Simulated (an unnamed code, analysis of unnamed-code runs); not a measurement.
# FeSO4 (Pnma): a line between two Fe sites for an added hole, part 2 of 2

Question: does an added hole stay on the Fe atom where it is started in FeSO4 (Pnma), and if so, how high is the barrier for a hop to another Fe site nearby? Model: a cell of 48 host atoms.

unnamed code; plane-wave PAW DFT, PBEsol+U; relaxation of all atoms of a supercell at fixed charge in a uniform background; PAW set soft_1.

So far. Step 3 (The hole on the first site): The largest changes of the moments are -0.49 μB on Fe8, -0.06 μB on O36 and -0.06 μB on O43. The largest part sits on the chosen site. Step 4 (The hole on the second site): The largest changes of the moments are -0.49 μB on Fe5, -0.06 μB on O33 and -0.06 μB on O42. The largest part sits on the chosen site.

**5. Points on the line between the two structures**

All atoms move on the straight line between the two relaxed structures, 2.27 amu^1/2 Å long in mass-weighted terms. Each point starts from the state of the point before, once from either end, so that both localised states can be followed; the midpoint is also started with the carrier shared.

A.x0500/input.yaml

```yaml
crystal:
  lattice:
    - [2.6e-07, 6.77286251, 4.82609094]
    - [8.74934011, 3.3e-07, 4.82609094]
    - [8.74934037, 6.77286284, 0.0]
  atoms:
    - { symbol: Fe, position: [0.252687, 0.253002, 0.248488], spin: 4.0 }
    - { symbol: Fe, position: [0.747953, 0.746459, 0.75219], spin: 4.0 }
[... 10 atom lines left out ...]
    - { symbol: S, position: [0.27306, 0.20485, 0.972192] }
[... 1 atom line left out ...]
    - { symbol: S, position: [0.199787, 0.774082, 0.54992] }
[... 5 atom lines left out ...]
    - { symbol: O, position: [0.447225, 0.324404, 0.796266] }
[... 9 atom lines left out ...]
    - { symbol: O, position: [0.283084, 0.678895, 0.471941] }
[... 1 atom line left out ...]
    - { symbol: O, position: [0.19235, 0.640092, 0.738647] }
[... 1 atom line left out ...]
    - { symbol: O, position: [0.138497, 0.200573, 0.925363] }
[... 12 atom lines left out ...]
    - { symbol: O, position: [0.823234, 0.511975, 0.611517] }
total_charge: 1
basis:
  ecutwfc: 420
  xc_grid: 2
hamiltonian:
  xc: pbesol
  hubbard:
    sites: [{ species: Fe, l: d, u_eff: 4.0 }]
    projectors: ortho-atomic
  pseudopotentials: { kind: paw, paw: { folder: soft_1 }, xc_functional: pbe }
kpoints:
  mp_grid: { grid: [1, 1, 1] }
magnetization:
  spin_polarized: true
  initial_magnetization: -1
  spin_locking: { lock_magnetization: hard }
scf:
  occupations: { method: fermi_dirac, width: 0.01 }
  max_iter: 120
  lower_state_search: "off"
output:
  forces: true
  eigenvalues: true
  eigenstates: { localisation: true }
  write_density: true
  write_potential: true
  volumetric_format: npy
checkpoint:
  read: "../A.x0375.run"
  write: "../A.x0500.run"
  compress: false
  write_wavefunctions: true
  write_every: 100000
```

Launch:

```bash
dft run input.yaml --threads 8 --pin off --max-ram 18841MiB --backend cpu --events-out ev --progress --plain --runs-dir out
```

Run time: 9.9 s. Hardware: 8 threads of Arm Neoverse V2, shared host; peak memory 1.2 GiB.

From eigenstates.tsv, first k-point; energies on the run's zero. The participation number counts the atoms that a state is spread over, of 48; bands count from 0.

```csv
spin,band,energy (eV),occupation,participation,largest share on,share
down,178,5.232,1.00,8.6,Fe5,0.28
down,179,5.338,1.00,2.7,Fe4,0.43
down,180,5.406,1.00,14.7,Fe5,0.15
down,181,5.446,1.00,6.5,Fe4,0.26
down,182,5.598,1.00,2.7,Fe2,0.43
down,183,5.696,1.00,3.5,Fe1,0.38
down,184,9.266,0.00,3.7,Fe4,0.37
down,185,9.274,0.00,2.6,Fe3,0.44
down,186,9.436,0.00,2.6,Fe3,0.44
down,187,9.463,0.00,2.5,Fe3,0.45
down,188,9.520,0.00,2.9,Fe2,0.42
up,177,4.937,1.00,16.9,Fe3,0.11
up,178,4.951,1.00,18.8,Fe1,0.12
up,179,5.220,1.00,13.8,Fe1,0.10
up,180,5.610,1.00,1.7,Fe7,0.75
up,181,5.642,1.00,1.7,Fe6,0.75
up,182,6.083,1.00,1.4,Fe5,0.84
up,183,6.342,0.00,1.6,Fe8,0.80
up,184,6.435,0.00,1.4,Fe8,0.83
up,185,6.519,0.00,1.4,Fe8,0.85
up,186,6.577,0.00,1.5,Fe8,0.82
up,187,7.168,0.00,1.8,Fe8,0.75
```

Under PBEsol+U (4 eV) at the zone centre alone, the highest filled state is spin up, spread over 1 of 48 atoms, and the lowest empty one, 0.26 eV above it, is spin up, spread over 2 of 48 atoms.

Spin density in the bc plane at fractional x = 0.250, through the centre, with atoms of Fe and S and O within 0.45 Å of it.

Values in e/Å³, 13 rows by 16 columns, each cell a mean:
```
0.0 0.0 0.0 0.0 0.0 0.0 0.0 0.0 0.0 0.0 0.0 0.0 0.0 0.0 0.0 0.0
0.0 0.0 0.0 0.0 0.0 0.0 0.0 0.0 0.0 0.0 0.0 0.0 0.0 0.0 0.0 0.0
0.0 0.0 0.0 0.0 0.0 0.0 0.0 0.0 0.0 0.0 0.0 0.0 0.0 0.0 0.0 0.0
0.0 0.0 0.0 0.0 0.0 0.0 0.0 0.0 0.0 0.0 0.0 0.0 0.0 0.0 0.0 0.0
0.0 0.0 0.0 0.0 0.0 0.0 0.0 0.0 0.0 0.0 0.0 0.0 0.0 0.0 0.0 0.0
0.0 0.0 0.0 0.0 0.0 0.0 0.0 0.0 0.0 0.0 0.0 0.0 0.0 0.0 0.0 0.0
0.0 0.0 0.0 0.0 0.0 0.0 0.0 0.0 0.0 0.0 0.0 0.0 0.0 0.0 0.0 0.0
0.0 0.0 0.0 0.0 0.0 0.0 0.0 0.0 0.0 0.0 0.0 0.0 0.0 0.0 0.0 0.0
0.0 0.0 0.3 0.8 0.2 0.0 0.0 0.0 0.0 0.0 0.3 0.7 0.2 0.0 0.0 0.0
0.0 0.0 0.2 2.7 3.8 0.3 0.0 0.0 0.0 0.0 0.3 3.1 4.0 0.5 0.0 0.0
0.0 0.0 0.0 0.2 1.6 0.9 0.1 0.0 0.0 0.0 0.0 0.2 1.6 0.9 0.1 0.0
0.0 0.0 0.0 0.0 0.0 0.1 0.0 0.0 0.0 0.0 0.0 0.0 0.0 0.1 0.0 0.0
0.0 0.0 0.0 0.0 0.0 0.0 0.0 0.0 0.0 0.0 0.0 0.0 0.0 0.0 0.0 0.0
```
Columns run along b (10.0 Å), rows up along c (11.1 Å). Atoms in or near the plane, at fractional coordinates: Fe at (0.25, 0.25), Fe at (0.75, 0.25), S at (0.30, 0.52), S at (0.73, 0.95), S at (0.20, 0.97), S at (0.77, 0.55), O at (0.82, 0.03), O at (0.68, 0.47), O at (0.64, 0.74), O at (0.86, 0.76).

Electrostatic potential energy in the bc plane at fractional x = 0.250, through the centre, with atoms of Fe and S and O within 0.45 Å of it. With pseudopotentials it is smooth inside the atoms' cores, unlike the true potential.

Ten even steps from '_' (-42 eV) to '@' (12 eV), each cell a mean:
```
@@@@@@##::....__==**%%@@@@@@@@@@%%##==______::----**@@@@
@@@@@@@@##--..__::##%%@@@@@@@@@@@@@@%%++..__..**##%%@@@@
@@@@@@@@@@##++====##%%@@@@@@@@@@@@@@@@%%**==--**%%@@@@@@
@@@@@@@@@@@@%%%%%%%%@@@@@@@@@@@@@@@@@@@@@@%%====##@@@@@@
@@@@@@@@@@@@@@@@@@@@@@@@@@@@@@@@%%@@@@@@@@@@**::--**@@@@
@@@@@@@@@@@@@@@@@@@@@@@@@@@@@@@@**++##@@@@@@@@++----##@@
@@@@@@@@@@@@@@@@@@@@@@@@@@@@@@@@##----++@@@@@@@@##**##@@
@@@@@@@@@@@@@@@@@@@@@@@@@@@@@@@@@@##----##@@@@@@@@@@@@@@
@@@@@@@@%%######%%@@@@@@@@@@@@@@@@%%##++**%%@@@@@@@@@@@@
@@@@@@@@%%**----==##@@@@@@@@@@@@@@%%##==::--**%%@@@@@@@@
@@@@@@@@%%**::____::##%%@@@@@@@@%%++====..__..==%%@@@@@@
@@@@@@@@##++==__..__::##@@@@@@@@%%==....::______==++##@@
@@@@@@@@%%==----..____==##@@@@@@@@##--....==::..------++
##@@@@@@@@##++==**==--==**##@@@@@@@@%%++--++##******++==
%%@@@@%%%%%%%%%%%%%%%%##++==**%%@@%%%%%%%%%%@@%%%%%%%%%%
@@@@@@##==--++##@@@@@@@@%%++==**%%##++==++##@@@@@@@@@@@@
@@@@@@%%--____::**%%@@@@@@@@####%%##--____::**%%@@@@@@@@
@@@@@@@@**..______++%%@@@@@@@@@@@@%%**________++%%@@@@@@
@@@@@@@@@@**..____..**@@@@@@@@@@@@@@%%++..____..**%%@@@@
**%%@@@@@@@@##--....++%%@@@@@@@@@@@@@@@@##--....==%%##++
--++%%@@@@@@@@%%##****%%@@@@@@@@@@@@@@@@@@%%##++**%%%%**
**==++**##%%##**%%%%@@@@@@@@####%%%%%%%%##**##%%%%@@@@@@
@@%%**::..--++--==##@@@@@@@@**====++====++--::==%%@@@@@@
@@@@##--____..----==##@@@@@@@@**----..__..::....--%%@@@@
```
Columns run along b (10.0 Å; values clipped at the 3rd and 97th percentile), rows up along c (11.1 Å). Atoms in or near the plane, at fractional coordinates: Fe at (0.25, 0.25), Fe at (0.75, 0.25), S at (0.30, 0.52), S at (0.73, 0.95), S at (0.20, 0.97), S at (0.77, 0.55), O at (0.82, 0.03), O at (0.68, 0.47), O at (0.64, 0.74), O at (0.86, 0.76).

Valence density in the bc plane at fractional x = 0.250, through the centre, with atoms of Fe and S and O within 0.45 Å of it. It is the smooth field of the valence electrons, not physical close to the nuclei.

Ten steps, logarithmic in the rise over the least value, from '0' (0 e/Å³) to '9' (23 e/Å³), each cell a mean:
```
0012332344320001334333455420
0001343332210000112333333321
0000233332100000000123432110
0000012221000000000013443100
0000001111000012221002465410
0000000000000002454200246531
0000000000000001356420013432
0000011210000000135531000121
0000112332100000113442100000
0001123343210001222333211000
0012233333310001344433333210
0002344323321001356653344432
2001355443332100136764334554
3200134433344310013554322345
3211112332234542111223211123
1111343211112454223432100000
0001478631000233324786300000
0000279973100011212799731100
1000037996200000001379962222
4210012566310000000125763234
5431112222211111000122222124
4443223431111233221234421012
1234334554200245443345653100
0123334455310024554335675310
```
Columns run along b (10.0 Å), rows up along c (11.1 Å). Atoms in or near the plane, at fractional coordinates: Fe at (0.25, 0.25), Fe at (0.75, 0.25), S at (0.30, 0.52), S at (0.73, 0.95), S at (0.20, 0.97), S at (0.77, 0.55), O at (0.82, 0.03), O at (0.68, 0.47), O at (0.64, 0.74), O at (0.86, 0.76).

Free energies from the first end:

```csv
started from,fraction,energy (eV),moment change on Fe8 (μB),on Fe5 (μB)
first site,0,0.000,-0.49,-0.01
first site,0.125,0.013,-0.49,0.00
first site,0.25,0.054,-0.49,0.01
first site,0.375,0.121,-0.49,0.02
first site,0.5,0.214,-0.49,0.02
first site,0.625,0.116,0.01,-0.49
second site,0.875,0.013,0.01,-0.49
second site,0.75,0.052,0.02,-0.49
second site,0.625,0.116,0.01,-0.49
second site,0.5,0.186,-0.14,-0.39
second site,0.375,0.121,-0.49,0.02
shared,0.5,0.214,-0.49,0.02
second site,1,0.000,0.00,-0.49
```

**6. Summary of results**

| Quantity | Value |
| --- | --- |
| distance of the two sites without the carrier | 5.00 Å |

In words: The highest point of the line lies 0.19 eV above the first end, but there the hole is shared along a chain of sites and their images, so this is no barrier of a single pair, which may be higher, and the image-charge term need not cancel. The second site lies about half a repeat away: the first meets it and its image at 5.00 and 5.00 Å, so the cell models a chain, and nothing is concluded on the coupling of a single pair. A shorter hop, 3.39 Å to Fe4 (opposite spin), was not computed. No run compares the localised hole with one spread in the band, so its binding is unknown. The magnetic order was assumed and need not be the ground state. The total moment is locked, so a carrier of the other spin direction was not tried. The program's search for lower electronic states was switched off in all runs, so that each state is followed; none is shown to be the lowest at its structure. No image-charge correction is applied; it nearly cancels along the line while the charge stays localised. What this leaves open: sampling at the zone centre alone can move energies of charged and open-shell states by tenths of an eV or more in cells of this size; the images are only 8.3 Å apart; gap and trapping depend on the U chosen (Fe d 4.0 eV).

[Logs are printed without paths, hosts, clocks, repeated set-up lines and the standing remarks that a program may print on its own settings, such as how far it seeks lower states.]

[Hosts, paths, dates, database ids (printed as entryN), source tags and the programs' standing remarks are cut or masked in the printed files.]
